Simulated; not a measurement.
# V_F (site 2) in CsCaF3 (Pm-3m), charge +1, part 2 of 2

Wanted: the geometry of V_F (site 2) at charge +1 in CsCaF3 (Pm-3m), and the states that it brings. We take a cell of 60 host atoms with 1 F taken out.

Plane-wave PAW DFT, PBEsol; relaxation and single points of a defect supercell at fixed charge in a uniform background.

So far: Set-up; Relaxing the atoms, PBEsol.

## 3. Levels and charges at this geometry

Level of this step: plane-wave PAW DFT, PBEsol; single point of a charged defect supercell on the structure relaxed with PBEsol.

Defect states can disperse in a cell of this size, so the energy is taken again at a 2×2×2 shifted mesh, on the relaxed structure. This run also reports how far each state near the gap is spread.

The sampling is now a 2×2×2 shifted mesh.

qp1.point/input.yaml reads:

```yaml
crystal:
  checkpoint: "../qp1.relax.run"
  host: checkpoint
total_charge: 1
basis:
  ecutwfc: 420
  xc_grid: 2
hamiltonian:
  xc: pbesol
kpoints:
  mp_grid: { grid: [2, 2, 2], shift: [0.5, 0.5, 0.5] }
scf:
  occupations: { method: fermi_dirac, width: 0.01 }
  max_iter: 80
output:
  forces: true
  eigenvalues: true
  charged_corrections:
    epsilon: 2.41
    static_epsilon: 9.75
    defect_position: [0.666667, 0.416667, 0.5]
  eigenstates: { localisation: true }
  populations: true
  band_densities: [{ bands: [v1, v1] }, { bands: [c1, c1] }]
  write_density: true
  write_potential: true
  volumetric_format: npy
checkpoint:
  read: "../qp1.relax.run"
  write: "../qp1.point.run"
  compress: false
  write_wavefunctions: false
  write_every: 100000
```

The run is started by

```
$ dft run input.yaml --threads 4 --pin off --max-ram 7536MiB --backend cpu --events-out ev --progress --plain --runs-dir out
```

Numbers of over 12 decimals in the logs are rounded to 6 here.

The log of the run:

```text
[...]
crystal.checkpoint: the structure is that of <dir>, a `relax` run, at its step 5: its result, under pbesol at a charge of 1 e; 59 atoms read, 0 with a starting moment; crystal.structure_sha256 for this input is
[...]
Crystal: 59 atoms, lattice volume = 1088.937 Å³
Basis set: ecut = 420 eV, 21293 PW (Γ), exchange–correlation on 144×180×128 points (8 copies of the dense FFT grid, shifted against one another)
Bands: 295, of which v1, the nominal top of the filled ones, is band 236 counted from 1 (235 counted from 0)
Symmetry: 1 space group operations
[...]
k-points: 4 of 8 (time reversal used)
[...]
Stability of the state it starts from, as read at its close in the unpolarized treatment: not read negative (Ritz values of 1 − χ₀K, real part plus size of imaginary part, from 1.0 to 1.4, by its mixing steps under no symmetry)
[...]
iter 1 solved again at ethr=9.29e-8 eV; its pass at ethr=3.10e-3 eV (dr2=4.38e-4 eV) is discarded
[...]
SCF iter   4: F=-116682.677238 eV  HF=-116682.677238 eV  |F-HF|=1.73e-8  |Δ(HF+E_count)|=   2.14e-7  Δρ=4.43e-6  dr2=8.71e-8  ethr=2.12e-11  ⟨swp⟩=9.8  Hψ=7855  notcnv=0
SCF 1 converged in 4 iterations: F = -116682.677238 eV  dr2 = 8.71e-8
[...]
SCF converged after 4 iterations
Free energy (F): -116682.677238 eV
[...]
Internal energy: -116682.677238 eV  (E = F + TS)
E sigma→0 (E₀):  -116682.677238 eV
Fermi energy:    5.869328 eV
[...]
--- Forces (eV/Å), atoms counted from 1 ---
  atom   1  Cs    -0.00151103     0.00123272    -0.00016994
  atom   2  Cs    -0.00055074    -0.00179368    -0.00006956
  [... 3 atoms left out ...]
  atom   6  Ca     0.00030265    -0.00075526    -0.00300006
  [... 2 atoms left out ...]
  atom   9  F     -0.00048765    -0.00029511    -0.00038529
  [... 1 atom left out ...]
  atom  11  F     -0.00064832     0.00173293     0.00340576
  [... 9 atoms left out ...]
  atom  21  Ca     0.00021630     0.00015298     0.00244345
  [... 2 atoms left out ...]
  atom  24  F     -0.00054402    -0.00031599     0.00074877
  [... 1 atom left out ...]
  atom  26  F     -0.00050585     0.00147218    -0.00374427
  [... 10 atoms left out ...]
  atom  37  F      0.00063021    -0.00050771    -0.00049635
  [... 3 atoms left out ...]
  atom  41  F     -0.00092770    -0.00191275     0.00335789
  [... 10 atoms left out ...]
  atom  52  F      0.00159330     0.00014099    -0.00019324
  [... 3 atoms left out ...]
  atom  56  F     -0.00063234    -0.00128888    -0.00428352
  [... 3 atoms left out ...]
  max |Σ_I F_I| component: 1.40e-5 eV/Å
--- Charged-cell corrections in eV (Makov–Payne, q = +1.000 e, ε = 2.410 of the electrons, 9.750 with the ions) ---
[...]
E_corr1          = +0.806253  (monopole, q²α_M/2εL)
  F Makov-Payne    = n/a  (the rows are of the electrons' constant alone; dft place-levels tells what screens the charge)
[...]
--- Band table (eV) ---
[...]
[... further k-points left out ...]
--- Löwdin populations: 59 sites ---
  site symbol       q [e]
     0     Cs      8.1082
     1     Cs      8.1062
  [... 3 atoms left out ...]
     5     Ca      8.2330
  [... 2 atoms left out ...]
     8      F      7.7651
  [... 1 atom left out ...]
    10      F      7.7651
  [... 9 atoms left out ...]
    20     Ca      8.2330
  [... 2 atoms left out ...]
    23      F      7.7651
  [... 1 atom left out ...]
    25      F      7.7651
  [... 10 atoms left out ...]
    36      F      7.7651
  [... 3 atoms left out ...]
    40      F      7.7651
  [... 10 atoms left out ...]
    51      F      7.7651
  [... 3 atoms left out ...]
    55      F      7.7651
  [... 3 atoms left out ...]
  spilling = 0.008248 (of n_electrons = 472.000000)
--- Band densities, each state counted as filled ---
  window                                       electrons  max residual (eV)  cut levels
  bands: [v1, v1]                               2.000000             2.8e-9           0
  bands: [c1, c1]                               2.000000             2.4e-4           0
```

Run time: 79 s. Hardware: 4 threads of Arm Neoverse V2, shared host; peak memory 5.2 GiB; 5.1 min of CPU time.

Under PBEsol at a 2×2×2 shifted mesh the largest force component on this structure is 0.00 eV/Å.

States next to the filling edge at the first k-point, on the run's own zero (eigenstates.tsv). The participation number counts the atoms that a state is spread over, of 59; bands count from 0.

```csv
spin,band,energy (eV),occupation,participation,largest share on,share
both,230,2.655,2.00,21.1,F27,0.09
both,231,2.659,2.00,24.4,F7,0.07
both,232,2.663,2.00,28.3,F22,0.06
both,233,2.674,2.00,16.7,F54,0.12
both,234,2.686,2.00,21.9,F39,0.08
both,235,2.703,2.00,19.0,F54,0.11
both,236,9.042,0.00,9.9,Ca6,0.20
both,237,10.495,0.00,51.8,F15,0.04
both,238,10.862,0.00,43.4,F15,0.06
both,239,11.052,0.00,13.8,Ca6,0.17
both,240,11.086,0.00,12.7,Ca6,0.18
```

Under PBEsol at the first k-point of a 2×2×2 shifted mesh, the highest filled state is spread over 19 of 59 atoms, and the lowest empty one, 6.34 eV above it, is spread over 10 of 59 atoms.

Löwdin populations of the atoms near the centre, and their excess over far atoms of the same element, which can also hold differences between inequivalent host sites (the log counts sites from 0):

```csv
atom,distance from the centre (Å),electrons,excess
Ca6,2.36,8.233,-0.027
Ca21,2.37,8.233,-0.027
F9,3.00,7.765,0.000
F24,3.00,7.765,0.000
F37,3.01,7.765,0.000
F52,3.02,7.765,0.000
F11,3.02,7.765,0.000
F26,3.03,7.765,0.000
```

Smooth density of the highest filled band in the bc plane at fractional x = 0.667, through the centre, with atoms of Cs and Ca and F within 0.45 Å of it.

Values in units of 1e-2 Å⁻³, 13 rows by 16 columns, each cell a mean:
```
0.0 0.0 0.0 0.0 0.0 0.0 0.0 0.0 0.0 0.0 0.0 0.0 0.0 0.0 0.4 0.1
0.0 0.0 0.0 0.0 0.0 0.0 0.0 0.0 0.0 0.0 0.0 0.0 0.0 0.0 0.0 0.0
0.0 0.0 0.0 0.0 0.0 0.0 0.0 0.0 0.0 0.0 0.0 0.0 0.0 0.0 0.0 0.0
0.0 0.0 0.0 0.0 0.0 0.0 0.0 0.0 0.0 0.0 0.0 0.0 0.0 0.0 0.0 0.0
0.0 0.0 0.0 0.0 0.0 0.0 0.0 0.0 0.0 0.0 0.0 0.0 0.0 0.0 0.0 0.0
0.0 0.0 0.0 0.0 0.0 0.0 0.0 0.0 0.0 0.0 0.0 0.0 0.0 0.0 0.1 0.1
0.0 0.0 0.0 0.0 0.0 0.0 0.0 0.0 0.0 0.0 0.0 0.0 0.0 0.0 1.0 0.3
0.0 0.0 0.0 0.0 0.0 0.0 0.0 0.0 0.0 0.0 0.0 0.0 0.0 0.0 0.0 0.0
0.0 0.0 0.0 0.0 0.0 0.0 0.0 0.0 0.0 0.0 0.0 0.0 0.0 0.0 0.0 0.0
0.0 0.0 0.0 0.0 0.0 0.0 0.0 0.0 0.0 0.0 0.0 0.0 0.0 0.0 0.0 0.0
0.0 0.0 0.0 0.0 0.0 0.0 0.0 0.0 0.0 0.0 0.0 0.0 0.0 0.0 0.0 0.0
0.0 0.0 0.0 0.0 0.0 0.0 0.0 0.0 0.0 0.0 0.0 0.0 0.0 0.0 0.0 0.0
0.0 0.0 0.0 0.0 0.0 0.0 0.0 0.0 0.0 0.0 0.0 0.0 0.0 0.0 1.6 0.2
```
Columns run along b (12.7 Å), rows up along c (9.0 Å). Atoms in or near the plane, at fractional coordinates: Cs at (0.16, 0.00), Ca at (0.42, 0.24), F at (0.42, 0.00), Cs at (0.16, 0.50), Ca at (0.42, 0.76), Cs at (0.67, 0.00), Ca at (0.92, 0.25), F at (0.92, 0.00), Cs at (0.68, 0.50), Ca at (0.92, 0.75), F at (0.92, 0.50).

Smooth density of the lowest empty band in the bc plane at fractional x = 0.667, through the centre, with atoms of Cs and Ca and F within 0.45 Å of it.

Ten steps, logarithmic in the rise over the least value, from '0' (0.00 Å⁻³) to '9' (0.10 Å⁻³), each cell a mean:
```
122212222122237852222122211221112221
122222221222224432222122222221111111
112222211222345653222211222211111111
111111112222358874222211111111111111
111111112222247863222221111111111111
111111112221368875222221111111112211
222111112222256664222221111122112211
222211112345567776543211111222221112
222212322456789998765322222222221112
233323442467899999875324422333221112
344432542578899999876435424543223332
345530442578999999886434304553236552
345531442578999999886435314543224442
234423542567899999876425423443222222
233222332467899998765323322332221112
222212222345688987654212211222221112
222111112233445554333221111222211211
111111112222368875222221111111112211
111111112221357874222221111111112211
111111112222248973222221111111111111
111111111222347764222211111111111111
112222221222234443222212222221111111
122222222122226742222122222221111211
122211222122237852222122211221112221
```
Columns run along b (12.7 Å), rows up along c (9.0 Å). Atoms in or near the plane, at fractional coordinates: Cs at (0.16, 0.00), Ca at (0.42, 0.24), F at (0.42, 0.00), Cs at (0.16, 0.50), Ca at (0.42, 0.76), Cs at (0.67, 0.00), Ca at (0.92, 0.25), F at (0.92, 0.00), Cs at (0.68, 0.50), Ca at (0.92, 0.75), F at (0.92, 0.50).

Valence density in the bc plane at fractional x = 0.667, through the centre, with atoms of Cs and Ca and F within 0.45 Å of it. It is the smooth field of the valence electrons, not physical close to the nuclei.

Values in units of 1e0 e/Å³, 13 rows by 16 columns, each cell a mean:
```
0.1 0.6 0.8 0.9 0.2 0.2 3.8 1.7 0.1 0.4 0.9 0.9 0.3 0.2 3.8 1.8
0.0 0.2 0.5 0.3 0.1 0.1 0.6 0.4 0.0 0.1 0.4 0.4 0.1 0.1 0.4 0.3
0.1 0.0 0.0 0.0 0.0 0.4 4.2 2.5 0.1 0.0 0.0 0.0 0.0 0.3 3.6 2.0
0.1 0.0 0.0 0.0 0.0 0.4 3.7 2.1 0.1 0.0 0.0 0.0 0.0 0.4 4.3 2.5
0.0 0.1 0.3 0.2 0.0 0.1 0.3 0.2 0.0 0.1 0.3 0.3 0.1 0.1 0.6 0.4
0.1 0.6 0.9 0.8 0.1 0.0 0.0 0.0 0.0 0.3 0.9 0.9 0.3 0.2 2.4 1.1
0.1 0.8 0.4 0.9 0.2 0.0 0.0 0.0 0.0 0.5 0.7 0.8 0.4 0.3 7.3 3.3
0.1 0.4 0.9 0.6 0.1 0.0 0.0 0.0 0.0 0.2 0.8 0.8 0.2 0.1 1.0 0.5
0.1 0.1 0.2 0.1 0.0 0.1 0.9 0.5 0.0 0.0 0.1 0.1 0.0 0.1 1.3 0.7
0.1 0.0 0.0 0.0 0.0 0.5 4.8 2.8 0.1 0.0 0.0 0.0 0.0 0.5 5.1 3.0
0.1 0.0 0.1 0.1 0.0 0.3 2.9 1.7 0.1 0.0 0.1 0.1 0.0 0.2 2.2 1.2
0.1 0.3 0.8 0.5 0.1 0.1 0.6 0.4 0.0 0.2 0.7 0.6 0.1 0.1 0.6 0.3
0.1 0.7 0.6 0.9 0.2 0.3 6.2 2.8 0.1 0.5 0.7 0.8 0.3 0.3 6.2 2.8
```
Columns run along b (12.7 Å), rows up along c (9.0 Å). Atoms in or near the plane, at fractional coordinates: Cs at (0.16, 0.00), Ca at (0.42, 0.24), F at (0.42, 0.00), Cs at (0.16, 0.50), Ca at (0.42, 0.76), Cs at (0.67, 0.00), Ca at (0.92, 0.25), F at (0.92, 0.00), Cs at (0.68, 0.50), Ca at (0.92, 0.75), F at (0.92, 0.50).

From the caveats of place-levels on the PBEsol run of this state at a 2×2×2 shifted mesh, each cut to its opening words:

- charge +1: its displacements don't fall off away from the defect: farther atoms stand 0.073 Å off the host's places

## 4. Results

| Quantity | Value |
| --- | --- |
| charge | +1 |
| total moment | none, the run has no spin polarisation |
| energy gained in the first finished relaxation of this state as set up | 1.07 eV, from the randomly displaced start |
| largest displacement from the ideal sites | 0.19 Å |
| atoms nearest to the centre | Ca 2.36, Ca 2.37, F 3.00, F 3.00, F 3.01, F 3.02, F 3.02, F 3.03, F 3.03, F 3.03 Å |
| correction by place-levels, image charge and alignment (PBEsol) | 0.09 eV |
| highest filled state at the first k-point | spread over 19 of 59 atoms |
| lowest empty state at the first k-point | 6.34 eV above it, spread over 10 of 59 atoms |

What this shows: At charge +1 the cell relaxes by 1.07 eV from its start (a figure that depends in part on that start) in its first finished relaxation; after the last one (PBEsol) atoms stand up to 0.19 Å from the ideal sites; at the first k-point the highest filled state is spread over 19 of 59 atoms and the lowest empty one lies 6.34 eV above it. place-levels (PBEsol) holds charge +1 at 0 μB, and puts (+1/0) at 5.48 eV above the valence top, with a gap of 7.10 eV. The energy fell by 1.072 eV from the randomly displaced start; against the sites as typed, F24 ends farthest off, by 0.19 Å, once the mean shift is taken out. Against a neutral run at the same places, place-levels reads the difference in charge as narrow (0.87 Å where it is widest against the cell, wide from 1.56 Å); the carrier so read can be that of either run. Limits: the images are only 9.0 Å apart; PBEsol makes the gap too small and tends to spread out bound carriers; spin–orbit coupling, which can matter with heavy atoms, is left out.

[Logs are printed without paths, hosts, clocks, repeated set-up lines and the standing remarks that a program may print on its own settings, such as how far it seeks lower states.]

[Hosts, paths, dates, database ids (printed as entryN), source tags and the programs' standing remarks are cut or masked in the printed files.]

[A defect's name tells the site on which it was built; relaxed atoms can leave that site.]

[For some hosts the program warned that the k-mesh of the response run may be too coarse for force constants and the static dielectric constant; such warnings are not shown here.]
